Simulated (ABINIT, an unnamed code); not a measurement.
## A GW chain in ABINIT: GaS (P6_3/mmc)

Aim: the G0W0 gap of GaS (P6_3/mmc) on PBE, step by step.

Program: ABINIT 10.8.3. Level of theory: PBE and many-body steps on it, plane waves. Results are calculated unless marked as measured.

**The experiments to reproduce.**

- Gap 3.05 eV: direct gap; 77 K; bulk crystal (earlier work) (quoted in “Vapor-liquid-solid growth of highly-mismatched semiconductor nanowires with high-fidelity van der Waals layer stacking”, 2022, arxiv:2211.03366).

- Gap 2.52 eV: optical gap from photocurrent edge; photoconductivity spectroscopy; bulk crystal (thick flake, 300-350 nm, on Au electrodes) (“Growth and Liquid-Phase Exfoliation of GaSe1−xSx Crystals”, 2022, pmc:9605154).

- Gap 2.58 eV: indirect gap from Tauc plot; optical absorption, Tauc plot; 300 K; bulk crystal (layered crystal grown by chemical vapour transport with I2) (“Photoelectric Properties of GaS1−xSex (0 ≤ x ≤ 1) Layered Crystals”, 2024, pmc:11054839).

### Step 1. The starting structure

Symmetry: P6_3/mmc, No. 194, hexagonal system. Conventional cell: a = 3.585 Å, b = 3.585 Å, c = 15.500 Å, α = 90.00°, β = 90.00°, γ = 120.00°. Nearest to Ga lie 3 S at 2.34 Å and 1 Ga at 2.48 Å. S has 3 Ga at 2.34 Å nearest. Farther neighbours and most contacts between anions are not listed.

The cell and positions come from the Crystallography Open Database and are kept as given unless a step says otherwise.

### Step 2. Ground state

This step: ABINIT 10.8.3; DFT, PBE, plane waves, norm-conserving pseudopotentials.

The ground-state density comes first.

The input, run.abi:

```
acell 3*1.0 Angstrom
rprim 
  3.585000000019 -0.000000000004 0.000000000000
  -1.792500000006 3.104701072586 0.000000000000
  0.000000000000 0.000000000000 15.500000000000
ntypat 2
znucl 31 16
natom 8
typat 1 1 1 1 2 2 2 2
xred 
  0.333333333333 0.666666666667 0.170000000000
  0.666666666667 0.333333333333 0.670000000000
  0.333333333333 0.666666666667 0.330000000000
  0.666666666667 0.333333333333 0.830000000000
  0.333333333333 0.666666666667 0.600000000000
  0.666666666667 0.333333333333 0.100000000000
  0.333333333333 0.666666666667 0.900000000000
  0.666666666667 0.333333333333 0.400000000000
pp_dirpath "pseudos"
pseudos "Ga.upf, S.upf"
ecut 45
ngkpt 6 6 2
nshiftk 1
shiftk 0 0 0
kptopt 1
chksymbreak 0
nband 62
occopt 1
tolvrs 1e-10
nstep 60
prtwf 0
optforces 0
optstress 0
indata_prefix "in"
outdata_prefix "out"
tmpdata_prefix "tmp"
```

Run with:

```bash
> OMP_NUM_THREADS=1 mpirun -n 8 abinit run.abi > log
```

Numbers of over 12 decimals in the logs are rounded to 6 here.

Output:

```text
.Version 10.8.3 of ABINIT. v10.8.2 released Aug 2026.

 Symmetries : space group P6_3/m m c (#194); Bravais hP (primitive hexag.)
================================================================================
 Values of the parameters that define the memory need of the present run
     intxc =       0    ionmov =       0      iscf =       7    lmnmax =       6
     lnmax =       6     mgfft =     180  mpssoang =       3    mqgrid =    8846
     natom =       8  nloc_mem =       1    nspden =       1   nspinor =       1
    nsppol =       1      nsym =      24    n1xccc =    2501    ntypat =       2
    occopt =       1   xclevel =       2
-    mband =          62        mffmem =           1         mkmem =           2
       mpw =       16842          nfft =      364500          nkpt =          14
================================================================================
  Rough estimation (10% accuracy) of disk space for files :
================================================================================

--------------------------------------------------------------------------------
------------- Echo of variables that govern the present computation ------------
--------------------------------------------------------------------------------
 -outvars: echo values of preprocessed input variables --------
            acell      1.8897261259E+00  1.8897261259E+00  1.8897261259E+00 Bohr

      chksymbreak           0
             ecut      4.50000000E+01 Hartree
-          fftalg         312

              ixc     -101130
              kpt      0.00000000E+00  0.00000000E+00  0.00000000E+00
                       1.66666667E-01  0.00000000E+00  0.00000000E+00
                       3.33333333E-01  0.00000000E+00  0.00000000E+00
                       5.00000000E-01  0.00000000E+00  0.00000000E+00
                       1.66666667E-01  1.66666667E-01  0.00000000E+00
                       3.33333333E-01  1.66666667E-01  0.00000000E+00
                       3.33333333E-01  3.33333333E-01  0.00000000E+00
                       0.00000000E+00  0.00000000E+00  5.00000000E-01
                       1.66666667E-01  0.00000000E+00  5.00000000E-01
                       3.33333333E-01  0.00000000E+00  5.00000000E-01
                       5.00000000E-01  0.00000000E+00  5.00000000E-01
[...]
kptrlatt        6    0    0      0    6    0      0    0    2
          kptrlen      4.06480090E+01
P           mkmem           2
            natom           8
            nband          62
            ngfft          45      45     180
             nkpt          14
            nstep          60
             nsym          24
           ntypat           2
              occ      2.000000  2.000000  2.000000  2.000000  2.000000  2.000000
                       2.000000  2.000000  2.000000  2.000000  2.000000  2.000000
                       2.000000  2.000000  2.000000  2.000000  2.000000  2.000000
                       2.000000  2.000000  2.000000  2.000000  2.000000  2.000000
                       2.000000  2.000000  2.000000  2.000000  2.000000  2.000000
                       2.000000  2.000000  2.000000  2.000000  2.000000  2.000000
                       2.000000  2.000000  2.000000  2.000000  2.000000  2.000000
                       2.000000  2.000000  2.000000  2.000000  2.000000  2.000000
                       2.000000  2.000000  2.000000  2.000000  2.000000  2.000000
                       0.000000  0.000000  0.000000  0.000000  0.000000  0.000000
                       0.000000  0.000000
        optforces           0
        optstress           0
            prtwf           0
            rprim      3.5850000000E+00 -4.0000000000E-12  0.0000000000E+00
[...]
spgroup         194

           tolvrs      1.00000000E-10

             xred      3.3333333333E-01  6.6666666667E-01  1.7000000000E-01
[...]
znucl       31.00000   16.00000

================================================================================

 chkinp: Checking input parameters for consistency.

================================================================================
== DATASET  1 ==================================================================
-   mpi_nproc: 8, omp_nthreads: 1 (-1 if OMP is not activated)

--- !DatasetInfo
iteration_state: {dtset: 1, }
dimensions: {natom: 8, nkpt: 14, mband: 62, nsppol: 1, nspinor: 1, nspden: 1, mpw: 16842, }
cutoff_energies: {ecut:  45.0, pawecutdg:  -1.0, }
electrons: {nelect:   1.08000000E+02, charge:   0.00000000E+00, occopt:   1.00000000E+00, tsmear:   1.00000000E-02, }

 Real(R)+Recip(G) space primitive vectors, cartesian coordinates (Bohr,Bohr^-1):
 R(1)=  6.7746682  0.0000000  0.0000000  G(1)=  0.1476087  0.0852219  0.0000000
 R(2)= -3.3873341  5.8670347  0.0000000  G(2)=  0.0000000  0.1704439  0.0000000
 R(3)=  0.0000000  0.0000000 29.2907550  G(3)=  0.0000000  0.0000000  0.0341405
 Unit cell volume ucvol=  1.1642259E+03 bohr^3
 Angles (23,13,12)=  9.00000000E+01  9.00000000E+01  1.20000000E+02 degrees

 getcut: wavevector=  0.0000  0.0000  0.0000  ngfft=  45  45 180
         ecut(hartree)=     45.000   => boxcut(ratio)=   2.03503

--- Pseudopotential description ------------------------------------------------
- Ga Generated using ONCVPSP code by D. R. Hamann
[...]
1.33473027E+04                                ecore*ucvol(ha*bohr**3)
--------------------------------------------------------------------------------

_setup2: Arith. and geom. avg. npw (full set) are   16791.708   16791.699

================================================================================

--- !BeginCycle
iteration_state: {dtset: 1, }
solver: {iscf: 7, nstep: 60, nline: 4, wfoptalg: 0, }
tolerances: {tolvrs: 1.00E-10, }

     iter   Etot(hartree)      deltaE(h)  residm     vres2
 ETOT  1  -1011.1486650660    -1.011E+03 5.013E-01 1.158E+05
 ETOT  2  -1017.4800816365    -6.331E+00 1.008E-01 3.188E+05
 ETOT  3  -1035.1118734888    -1.763E+01 4.539E-02 2.534E+04
 ETOT  4  -1036.3410186770    -1.229E+00 3.137E-02 1.461E+04
 ETOT  5  -1036.8875618508    -5.465E-01 1.828E-02 7.122E+03
 ETOT  6  -1037.2227275442    -3.352E-01 1.188E-02 3.022E+03
 ETOT  7  -1037.3820529679    -1.593E-01 2.062E-03 8.766E+02
 ETOT  8  -1037.4441821045    -6.213E-02 2.346E-03 3.793E+01
 ETOT  9  -1037.4451895656    -1.007E-03 1.900E-03 7.609E+00
 ETOT 10  -1037.4458139757    -6.244E-04 1.150E-03 1.936E-03
 ETOT 11  -1037.4458143996    -4.239E-07 4.901E-04 2.649E-03
 ETOT 12  -1037.4458145831    -1.835E-07 1.581E-04 1.225E-04
 ETOT 13  -1037.4458145933    -1.019E-08 1.427E-04 4.445E-06
 ETOT 14  -1037.4458145935    -2.444E-10 5.630E-05 5.047E-08
 ETOT 15  -1037.4458145936    -4.502E-11 6.774E-05 4.115E-09
 ETOT 16  -1037.4458145935     5.275E-11 4.060E-05 4.876E-11

 At SCF step   16       vres2   =  4.88E-11 < tolvrs=  1.00E-10 =>converged.

--- !ResultsGS
iteration_state: {dtset: 1, }
comment   : Summary of ground state results
lattice_vectors:
- [  6.7746682,  -0.0000000,   0.0000000, ]
- [ -3.3873341,   5.8670347,   0.0000000, ]
- [  0.0000000,   0.0000000,  29.2907550, ]
lattice_lengths: [   6.77467,    6.77467,   29.29075, ]
lattice_angles: [ 90.000,  90.000, 120.000, ] # degrees, (23, 13, 12)
lattice_volume:   1.1642259E+03
convergence: {deltae:  5.275E-11, res2:  4.876E-11, residm:  4.060E-05, diffor:  0.000E+00, }
etotal    :  -1.03744581E+03
entropy   :   0.00000000E+00
fermie    :   1.66354560E-01
cartesian_stress_tensor: null
pressure_GPa: null
xred      :
- [  3.3333E-01,   6.6667E-01,   1.7000E-01, Ga]
- [  6.6667E-01,   3.3333E-01,   6.7000E-01, Ga]
- [  3.3333E-01,   6.6667E-01,   3.3000E-01, Ga]
- [  6.6667E-01,   3.3333E-01,   8.3000E-01, Ga]
- [  3.3333E-01,   6.6667E-01,   6.0000E-01,  S]
- [  6.6667E-01,   3.3333E-01,   1.0000E-01,  S]
- [  3.3333E-01,   6.6667E-01,   9.0000E-01,  S]
- [  6.6667E-01,   3.3333E-01,   4.0000E-01,  S]
cartesian_forces: null
force_length_stats: {min: null, max: null, mean: null, }

 Integrated electronic density in atomic spheres:
 ------------------------------------------------
 Atom  Sphere_radius  Integrated_density
[...]
================================================================================

 ----iterations are completed or convergence reached----

 Mean square residual over all n,k,spin=   17.151E-08; max=  40.602E-06
 reduced coordinates (array xred) for    8 atoms
[...]
0.666666666667      0.333333333333      0.830000000000
       0.333333333333      0.666666666667      0.600000000000
       0.666666666667      0.333333333333      0.100000000000
       0.333333333333      0.666666666667      0.900000000000
       0.666666666667      0.333333333333      0.400000000000
 rms dE/dt=  0.0000E+00; max dE/dt=  0.0000E+00; dE/dt below (all hartree)
    1       0.000000000000      0.000000000000      0.000000000000
    2       0.000000000000      0.000000000000      0.000000000000
    3       0.000000000000      0.000000000000      0.000000000000
    4       0.000000000000      0.000000000000      0.000000000000
    5       0.000000000000      0.000000000000      0.000000000000
    6       0.000000000000      0.000000000000      0.000000000000
    7       0.000000000000      0.000000000000      0.000000000000
    8       0.000000000000      0.000000000000      0.000000000000

 cartesian coordinates (angstrom) at end:
    1      2.33e-12     2.069801     2.635000
    2      1.792500     1.034900    10.385000
    3      2.33e-12     2.069801     5.115000
    4      1.792500     1.034900    12.865000
    5      2.33e-12     2.069801     9.300000
    6      1.792500     1.034900     1.550000
    7      2.33e-12     2.069801    13.950000
    8      1.792500     1.034900     6.200000
 length scales=  1.889726125908  1.889726125908  1.889726125908 bohr
              =  1.000000000000  1.000000000000  1.000000000000 angstroms
 prteigrs : about to open file out_EIG
 Fermi (or HOMO) energy (hartree) =   0.16635   Average Vxc (hartree)=  -0.35156
 Eigenvalues (hartree) for nkpt=  14  k points:
 kpt#   1, nband= 62, wtk=  0.01389, kpt=  0.0000  0.0000  0.0000 (reduced coord)
  -5.11966   -5.11966   -5.11962   -5.11962   -3.30698   -3.30698   -3.30695   -3.30695
  -3.30693   -3.30693   -3.30690   -3.30690   -3.30534   -3.30531   -3.30488   -3.30476
  -0.38444   -0.38441   -0.38000   -0.38000   -0.37999   -0.37999   -0.37816   -0.37816
  -0.37810   -0.37810   -0.37696   -0.37696   -0.37692   -0.37692   -0.37590   -0.37509
  -0.37200   -0.37200   -0.37176   -0.37176   -0.35600   -0.34879   -0.34526   -0.33761
  -0.08884   -0.07202   -0.00446    0.03833    0.10662    0.10662    0.10991    0.10991
   0.11060    0.11060    0.11315    0.11401    0.11401    0.16635    0.22675    0.25253
   0.27084    0.27849    0.33695    0.33695    0.34121    0.34121
 prteigrs : prtvol=0 or 1, do not print more k-points.

--- !EnergyTerms
iteration_state     : {dtset: 1, }
comment             : Components of total free energy in Hartree
kinetic             :  4.96829883217626E+02
hartree             :  5.25214326165818E+02
xc                  : -1.15967059293163E+02
Ewald energy        : -3.98467321363981E+02
psp_core            :  1.14645300816378E+01
local_psp           : -1.32563979736012E+03
non_local_psp       : -2.30880376041328E+02
total_energy        : -1.03744581459351E+03
total_energy_eV     : -2.82303387701805E+04
band_energy         : -1.37053690444809E+02

== END DATASET(S) ==============================================================
================================================================================

 -outvars: echo values of variables after computation  --------
           etotal     -1.0374458146E+03
            nband          62
             nkpt          14
          spgroup         194
 [... the other variables as echoed above ...]

 Calculation completed.
```

Wall time 2.4 min (8 MPI ranks of Intel Xeon 6975P-C (Granite Rapids), shared host); peak memory 1.5 GiB; 19 min of CPU time.

Numbers from this step:

| Item | Value |
| --- | --- |
| total energy | -28230.3388 eV |
| gap | 1.582 eV |
| k of the valence top | 0, 0, 0 |
| k of the conduction bottom | 0.5, 0, 0 |
| least direct gap | 1.644 eV |

The gap is indirect, with the least direct gap 0.06 eV higher.

(Continued in part 2 of 3.)

[Paths, hosts, dates, memory and timing lines, banners, echoed tables and standing remarks are left out of the program output.]

[Logs are printed without paths, hosts, clocks, repeated set-up lines and the standing remarks that a program may print on its own settings, such as how far it seeks lower states.]

[Runs of the session that timed out or met a known fault of the program may be left out.]

[Hosts, paths, dates, database ids (printed as entryN), source tags and the programs' standing remarks are cut or masked in the printed files.]

[G0W0 gaps are taken among the corrected bands and points alone; a level outside them can change the order at an edge.]

[Where the unnamed code stands beside ABINIT at settings called matched, ABINIT's density can come from a denser mesh and the files from another edition; pairs whose starting gaps differed by over 0.03 eV were left out, so agreement reads better than it is.]
